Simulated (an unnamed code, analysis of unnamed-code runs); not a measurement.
# monolayer YCl3 with Re_Y, part 2 of 3

Question: what does Re_Y cost in monolayer YCl3, which spin state does it take, and where do its states lie against the vacuum level? Model: a cell of 32 host atoms with 1 Y taken out and 1 Re put in, with vacuum above and below.

unnamed code; plane-wave PAW DFT, PBE; supercells relaxed in a periodic cell with vacuum, the primitive cell and the final single points with the Coulomb interaction cut along the normal.

So far. Step 4 (Band edges against the vacuum level): The band edges were searched for over the zone, on the density of this mesh. The valence top lies 8.39 eV and the conduction bottom 3.27 eV below the vacuum level: a gap of 5.12 eV.

### Step 5. Relaxing the neutral defect

Level of this step: plane-wave PAW DFT, PBE, fully periodic cell with vacuum; relaxation of a defect in a monolayer at fixed charge, a uniform background where charged (unnamed code).

Atoms start from random displacements, so no symmetry is imposed. The relaxation runs in a plain periodic cell, 17 Å high against 33 Å with the cut-off, with 14 Å between the perfect sheet and its image; that is cheaper, but a defect with a dipole feels the field of its images there. Several total moments are run in turn (0 without spin polarisation, the others held), because an open shell can settle in more than one spin state.

q0_M2.relax_smeared/input.yaml reads:

```yaml
crystal:
  lattice:
    - [13.95851183, -0.01678431, 0.0]
    - [-6.95366942, 12.10317379, 0.0]
    - [0.0, 0.0, 17.0]
  atoms:
    - { symbol: "Y", position: [0.35231612, 0.01906088, 0.5] }
    - { symbol: "Y", position: [0.01906088, 0.35231612, 0.5] }
    - { symbol: Cl, position: [-0.0020283, -0.0020283, 0.58817051] }
    - { symbol: Cl, position: [0.18576722, 0.37329842, 0.58812621] }
    - { symbol: Cl, position: [0.37329842, 0.18576722, 0.58812621] }
    - { symbol: Cl, position: [0.3734053, 0.3734053, 0.41182949] }
    - { symbol: Cl, position: [-0.00192142, 0.18560978, 0.41187379] }
    - { symbol: Cl, position: [0.18560978, -0.00192142, 0.41187379] }
    - { symbol: "Y", position: [0.35231612, 0.51906088, 0.5] }
    - { symbol: "Y", position: [0.01906088, 0.85231612, 0.5] }
    - { symbol: Cl, position: [-0.0020283, 0.4979717, 0.58817051] }
    - { symbol: Cl, position: [0.18576722, 0.87329842, 0.58812621] }
    - { symbol: Cl, position: [0.37329842, 0.68576722, 0.58812621] }
    - { symbol: Cl, position: [0.3734053, 0.8734053, 0.41182949] }
    - { symbol: Cl, position: [-0.00192142, 0.68560978, 0.41187379] }
    - { symbol: Cl, position: [0.18560978, 0.49807858, 0.41187379] }
    - { symbol: "Y", position: [0.85231612, 0.01906088, 0.5] }
    - { symbol: Re, position: [0.51906088, 0.35231612, 0.5] }
    - { symbol: Cl, position: [0.4979717, -0.0020283, 0.58817051] }
    - { symbol: Cl, position: [0.68576722, 0.37329842, 0.58812621] }
    - { symbol: Cl, position: [0.87329842, 0.18576722, 0.58812621] }
    - { symbol: Cl, position: [0.8734053, 0.3734053, 0.41182949] }
    - { symbol: Cl, position: [0.49807858, 0.18560978, 0.41187379] }
    - { symbol: Cl, position: [0.68560978, -0.00192142, 0.41187379] }
    - { symbol: "Y", position: [0.85231612, 0.51906088, 0.5] }
    - { symbol: "Y", position: [0.51906088, 0.85231612, 0.5] }
    - { symbol: Cl, position: [0.4979717, 0.4979717, 0.58817051] }
    - { symbol: Cl, position: [0.68576722, 0.87329842, 0.58812621] }
    - { symbol: Cl, position: [0.87329842, 0.68576722, 0.58812621] }
    - { symbol: Cl, position: [0.8734053, 0.8734053, 0.41182949] }
    - { symbol: Cl, position: [0.49807858, 0.68560978, 0.41187379] }
    - { symbol: Cl, position: [0.68560978, 0.49807858, 0.41187379] }
basis:
  ecutwfc: 420
  xc_grid: 2
hamiltonian:
  xc: pbe
kpoints:
  mp_grid: { grid: [1, 1, 1] }
magnetization:
  spin_polarized: true
  initial_magnetization: 2
  spin_locking: { lock_magnetization: hard }
scf:
  occupations: { method: fermi_dirac, width: 0.01 }
  max_iter: 60
output:
  forces: true
relax:
  f_tol: 0.02
  max_steps: 80
  random_displacement: { amplitude: 0.08, seed: 3566 }
```

Command:

```
> dft run input.yaml --threads 4 --pin off --max-ram 9420MiB --backend cpu --events-out ev --progress --plain --runs-dir out
```

Numbers of over 12 decimals in the logs are rounded to 6 here.

What it wrote:

```text
[...]
Crystal: 32 atoms, lattice volume = 2870.035 Å³
Basis set: ecut = 420 eV, 56199 PW (Γ), exchange–correlation on 192×192×240 points (8 copies of the dense FFT grid, shifted against one another)
Bands: 163, of which v1, the nominal top of the filled ones, is band 130 counted from 1 (129 counted from 0)
Symmetry: 1 space group operations
k-points: 1
[...]
Starting moments: Σ|m| = 2 μB on 32 of 32 sites
[...]
SCF iter   1: F=—  HF=-63764.403058 eV  |F-HF|=—  |Δ(HF+E_count)|=         —  Δρ=9.79e-3 (↑9.55e-3 ↓9.79e-3)  dr2=1.19e1  dr2_m=5.68e-1  M=2.000 μB ∫|m|=2.084 μB  β_m=0.30  ethr=3.10e-3  ⟨swp⟩=6.0  Hψ=1128  notcnv=0  defer=18
[...]
spin=Collinear: LDOS preconditioning applied to the charge; magnetization (m = ρ↑ − ρ↓) channel mixes plain (no charge-response kernel on spin).
SCF iter   2: F=—  HF=-63772.781141 eV  |F-HF|=—  |Δ(HF+E_count)|=    8.38e0  Δρ=6.36e-3 (↑5.99e-3 ↓6.36e-3)  dr2=3.38e0  dr2_m=3.49e-1  M=2.000 μB ∫|m|=2.067 μB  β_m=0.46  ethr=3.10e-3  ⟨swp⟩=2.0  Hψ=536  notcnv=0  defer=52
[...]
SCF iter  19: F=-63780.805269 eV  HF=-63780.805270 eV  |F-HF|=6.58e-7  |Δ(HF+E_count)|=   9.65e-7  Δρ=5.62e-6 (↑2.17e-6 ↓5.62e-6)  dr2=1.21e-6  dr2_m=2.33e-7  M=2.000 μB ∫|m|=2.268 μB  ethr=5.46e-10  ⟨swp⟩=4.0  Hψ=930  notcnv=0
SCF 1 converged in 19 iterations: F = -63780.805269 eV  dr2 = 1.21e-6
[...]
relax step   1: F+E_penalty+E_count = -63780.80526911 eV  Δ(F+E_penalty+E_count) = +0.000e0 eV  max|allowed force component| = 1.173e0 eV/Å  Δτ_max = 0.0000 Å  (19 SCF iters, dr2 threshold 1.00e-5 eV, accepted)
[...]
relax step   2: F+E_penalty+E_count = -63782.28334789 eV  Δ(F+E_penalty+E_count) = -1.478e0 eV  max|allowed force component| = 4.473e-1 eV/Å  Δτ_max = 0.1982 Å  (12 SCF iters, dr2 threshold 8.60e-5 eV, accepted)
relax step   3: F+E_penalty+E_count = -63782.48022477 eV  Δ(F+E_penalty+E_count) = -1.969e-1 eV  max|allowed force component| = 1.376e-1 eV/Å  Δτ_max = 0.1826 Å  (15 SCF iters, dr2 threshold 1.25e-5 eV, accepted)
relax step   4: F+E_penalty+E_count = -63782.49036109 eV  Δ(F+E_penalty+E_count) = -1.014e-2 eV  max|allowed force component| = 8.478e-2 eV/Å  Δτ_max = 0.0264 Å  (15 SCF iters, dr2 threshold 1.79e-6 eV, accepted)
relax step   5: F+E_penalty+E_count = -63782.49381376 eV  Δ(F+E_penalty+E_count) = -3.453e-3 eV  max|allowed force component| = 4.057e-2 eV/Å  Δτ_max = 0.0172 Å  (11 SCF iters, dr2 threshold 6.80e-7 eV, accepted)
relax step   6: F+E_penalty+E_count = -63782.49523863 eV  Δ(F+E_penalty+E_count) = -1.425e-3 eV  max|allowed force component| = 2.312e-2 eV/Å  Δτ_max = 0.0116 Å  (11 SCF iters, accepted)
[...]
relax step   7: F+E_penalty+E_count = -63782.49583313 eV  Δ(F+E_penalty+E_count) = -5.945e-4 eV  max|allowed force component| = 1.572e-2 eV/Å  Δτ_max = 0.0165 Å  (10 SCF iters, accepted)
SCF converged after 10 iterations
Stability checked in part: among states of this total moment the steps that led to this state did not find it unstable. No probe was made; neither looks for a lower state of another moment (fixed_total_moment; see scf.lower_state_search)
Magnetization: 2.0000 μB (131.0000 up, 129.0000 down)
Absolute magnetization: 2.2021 μB (∫|ρ↑−ρ↓|, with the PAW one-centre terms)
[...]
Per-site moments (μB) at R_I (Å): [(0.00212047, 1.097202), (0.000160232, 1.097199), (4.529020339875991e-5, 1.097362), [... 29 left out ...]
Free energy (F): -63782.495833 eV
[...]
Internal energy: -63782.495833 eV  (E = F + TS)
E sigma→0 (E₀):  -63782.495833 eV
Entropy (-TS):   -0.000000 eV (-0.000 meV/atom)
Fermi energy:    -1.636250 (↑ -1.259575, ↓ -1.636250) eV
[...]
--- Forces (eV/Å), atoms counted from 1 ---
  atom   1  Y      0.00177464    -0.00015830     0.00468844
  atom   2  Y      0.00269803    -0.00207618    -0.00484339
  atom   3  Cl     0.00197946    -0.00304697     0.00087320
  atom   4  Cl    -0.00329822    -0.00103200     0.00038755
  atom   5  Cl     0.00208484    -0.00444335    -0.00248271
  atom   6  Cl    -0.00826662     0.00356511    -0.00014261
  atom   7  Cl    -0.00032647     0.00262764    -0.00075660
  atom   8  Cl    -0.00446929    -0.00479929     0.00031814
  atom   9  Y      0.00054850    -0.00025436    -0.00333327
  atom  10  Y     -0.00352084     0.00364368     0.00136534
  atom  11  Cl    -0.00266215    -0.00152158     0.00064794
  atom  12  Cl     0.00213919    -0.00128521    -0.00161553
  atom  13  Cl    -0.00376318    -0.00064404    -0.00119276
  atom  14  Cl    -0.00132842    -0.00163494    -0.00028446
  atom  15  Cl    -0.00117668    -0.00083211    -0.00111682
  atom  16  Cl    -0.00043327     0.00130434     0.00267630
  atom  17  Y      0.00375244     0.00131726     0.00212093
  atom  18  Re     0.01571507     0.01163276    -0.00301336
  atom  19  Cl     0.00084021     0.00231869    -0.00238933
  atom  20  Cl    -0.00490224    -0.00507156    -0.00070722
  atom  21  Cl     0.00061401     0.00224236     0.00166504
  atom  22  Cl     0.00291109    -0.00081213    -0.00172024
  atom  23  Cl    -0.00596336     0.00991643    -0.00001562
  atom  24  Cl    -0.00219179    -0.00168186    -0.00156084
  atom  25  Y      0.00131443     0.00028091    -0.00005508
  atom  26  Y      0.00750198     0.00392246     0.00124683
  atom  27  Cl     0.00628935    -0.01074976     0.00160115
  atom  28  Cl    -0.00589475    -0.00210407     0.00054337
  atom  29  Cl     0.00072286     0.00443607     0.00113491
  atom  30  Cl     0.00173709    -0.00022886    -0.00114047
  atom  31  Cl     0.00347061     0.00035484     0.00143345
  atom  32  Cl    -0.00789686    -0.00517977     0.00567361
  max |Σ_I F_I| component: 6.22e-6 eV/Å
--- Relaxed structure (7 steps of the walk, 7 accepted, 0 SCFs on fresh bases) ---
  F+E_penalty+E_count = -63782.49583313 eV   max|allowed force component| = 1.572e-2 eV/Å
  atoms:
    - { symbol: Y, position: [0.361310, 0.033520, 0.498822] }
    - { symbol: Y, position: [0.021835, 0.355446, 0.499504] }
    - { symbol: Cl, position: [-0.002710, -0.004442, 0.587717] }
    - { symbol: Cl, position: [0.188847, 0.374720, 0.588102] }
    - { symbol: Cl, position: [0.380141, 0.206786, 0.582036] }
    - { symbol: Cl, position: [0.379850, 0.358098, 0.416914] }
    - { symbol: Cl, position: [-0.003027, 0.187300, 0.410981] }
    - { symbol: Cl, position: [0.188914, -0.001360, 0.410864] }
    - { symbol: Y, position: [0.361444, 0.512106, 0.500166] }
    - { symbol: Y, position: [0.021809, 0.851626, 0.499737] }
    - { symbol: Cl, position: [-0.013486, 0.492157, 0.588707] }
    - { symbol: Cl, position: [0.193561, 0.885883, 0.587948] }
    - { symbol: Cl, position: [0.379181, 0.679641, 0.587947] }
    - { symbol: Cl, position: [0.379080, 0.884015, 0.411132] }
    - { symbol: Cl, position: [-0.013914, 0.679352, 0.410802] }
    - { symbol: Cl, position: [0.193465, 0.493296, 0.411552] }
    - { symbol: Y, position: [0.853136, 0.019334, 0.499298] }
    - { symbol: Re, position: [0.516824, 0.351338, 0.499831] }
    - { symbol: Cl, position: [0.497717, -0.001171, 0.587927] }
    - { symbol: Cl, position: [0.664361, 0.357588, 0.579419] }
    - { symbol: Cl, position: [0.877350, 0.187283, 0.587601] }
    - { symbol: Cl, position: [0.874695, 0.376360, 0.410878] }
    - { symbol: Cl, position: [0.509471, 0.205801, 0.415981] }
    - { symbol: Cl, position: [0.685040, -0.005331, 0.411022] }
    - { symbol: Y, position: [0.840000, 0.512674, 0.499980] }
    - { symbol: Y, position: [0.517199, 0.850698, 0.499589] }
    - { symbol: Cl, position: [0.509072, 0.488564, 0.584279] }
    - { symbol: Cl, position: [0.685685, 0.875486, 0.587831] }
    - { symbol: Cl, position: [0.874897, 0.684095, 0.588678] }
    - { symbol: Cl, position: [0.877703, 0.875543, 0.411245] }
    - { symbol: Cl, position: [0.498061, 0.683269, 0.411274] }
    - { symbol: Cl, position: [0.663872, 0.492317, 0.420284] }
```

Run time: 4.7 min. Hardware: 4 threads of Arm Neoverse V1, shared host; peak memory 3.3 GiB; 19 min of CPU time.

In the next tables energies count from the displaced start, and moves from the positions in the input.

Relaxation path:

| step | energy less that of the first step (eV) | largest force component (eV/Å) |
| --- | --- | --- |
| 1 | 0.0000 | 1.1730 |
| 2 | -1.4781 | 0.4473 |
| 3 | -1.6750 | 0.1376 |
| 4 | -1.6851 | 0.0848 |
| 5 | -1.6885 | 0.0406 |
| 6 | -1.6900 | 0.0231 |
| 7 | -1.6906 | 0.0157 |

The atoms that moved most (Å, from the sites as typed, ahead of the random displacement, the mean shift of all atoms taken out):

| atom | dx | dy | dz | length |
| --- | --- | --- | --- | --- |
| Cl32 | -0.272 | -0.069 | 0.149 | 0.318 |
| Cl20 | -0.198 | -0.190 | -0.142 | 0.309 |
| Cl6 | 0.188 | -0.185 | 0.093 | 0.280 |
| Cl5 | -0.059 | 0.254 | -0.097 | 0.279 |
| Cl23 | 0.010 | 0.244 | 0.076 | 0.256 |
| Cl27 | 0.212 | -0.114 | -0.060 | 0.248 |
| Y9 | 0.167 | -0.084 | 0.009 | 0.188 |
| Y1 | 0.017 | 0.175 | -0.014 | 0.176 |

The relaxed structure:

```xyz
32
Lattice="13.9585 -0.0168 0.0000 -6.9537 12.1032 0.0000 0.0000 0.0000 17.0000" Properties=species:S:1:pos:R:3
Y     4.8103    0.3996    8.4800
Y    -2.1669    4.3017    8.4916
Cl   -0.0069   -0.0537    9.9912
Cl    0.0303    4.5321    9.9977
Cl    3.8683    2.4964    9.8946
Cl    2.8120    4.3277    7.0875
Cl   -1.3447    2.2670    6.9867
Cl    2.6464   -0.0196    6.9847
Y     1.4842    6.1920    8.5028
Y    -5.6175   10.3070    8.4955
Cl   -3.6105    5.9569   10.0080
Cl   -3.4583   10.7187    9.9951
Cl    0.5668    8.2195    9.9951
Cl   -0.8558   10.6930    6.9892
Cl   -4.9182    8.2226    6.9836
Cl   -0.7297    5.9672    6.9964
Y    11.7741    0.2197    8.4881
Re    4.7710    4.2436    8.4971
Cl    6.9555   -0.0225    9.9948
Cl    6.7869    4.3168    9.8501
Cl   10.9442    2.2520    9.9892
Cl    9.5924    4.5405    6.9849
Cl    5.6804    2.4823    7.0717
Cl    9.5992   -0.0760    6.9874
Y     8.1602    6.1909    8.4997
Y     1.3039   10.2875    8.4930
Cl    3.7086    5.9046    9.9327
Cl    3.4833   10.5847    9.9931
Cl    7.4553    8.2650   10.0075
Cl    6.1632   10.5821    6.9912
Cl    2.2010    8.2614    6.9917
Cl    5.8433    5.9475    7.1448
```

The atoms nearest to the centre after the run:

| atom | distance (Å) |
| --- | --- |
| Re18 | 0.027 |
| Cl20 | 2.407 |
| Cl32 | 2.408 |
| Cl5 | 2.429 |
| Cl6 | 2.436 |
| Cl27 | 2.440 |
| Cl23 | 2.443 |
| Y9 | 3.836 |
| Y1 | 3.856 |
| Y25 | 3.882 |

All neutral relaxations:

| moment (μB) | filling | outcome | structures computed | largest displacement from the input (Å) | added thickness (Å) | time |
| --- | --- | --- | --- | --- | --- | --- |
| 0 | fixed | not converged | - | - | - | 35 s |
| 0 | smeared | converged | 5 | 0.31 | 0.04 | 98 s |
| 2 | smeared | converged | 7 | 0.32 | 0.03 | 4.7 min |

With the common shift of the atoms taken out, the largest displacement is 0.32 Å, and the sheet with its defect is 0.03 Å thicker than the perfect one.

[end of part 2 of 3]

[Logs are printed without paths, hosts, clocks, repeated set-up lines and the standing remarks that a program may print on its own settings, such as how far it seeks lower states.]

[Hosts, paths, dates, database ids (printed as entryN), source tags and the programs' standing remarks are cut or masked in the printed files.]

[Maps of the electrostatic potential energy from the unnamed code leave out the sawtooth potential of an applied field or a dipole correction, so their vacuum need not be flat.]
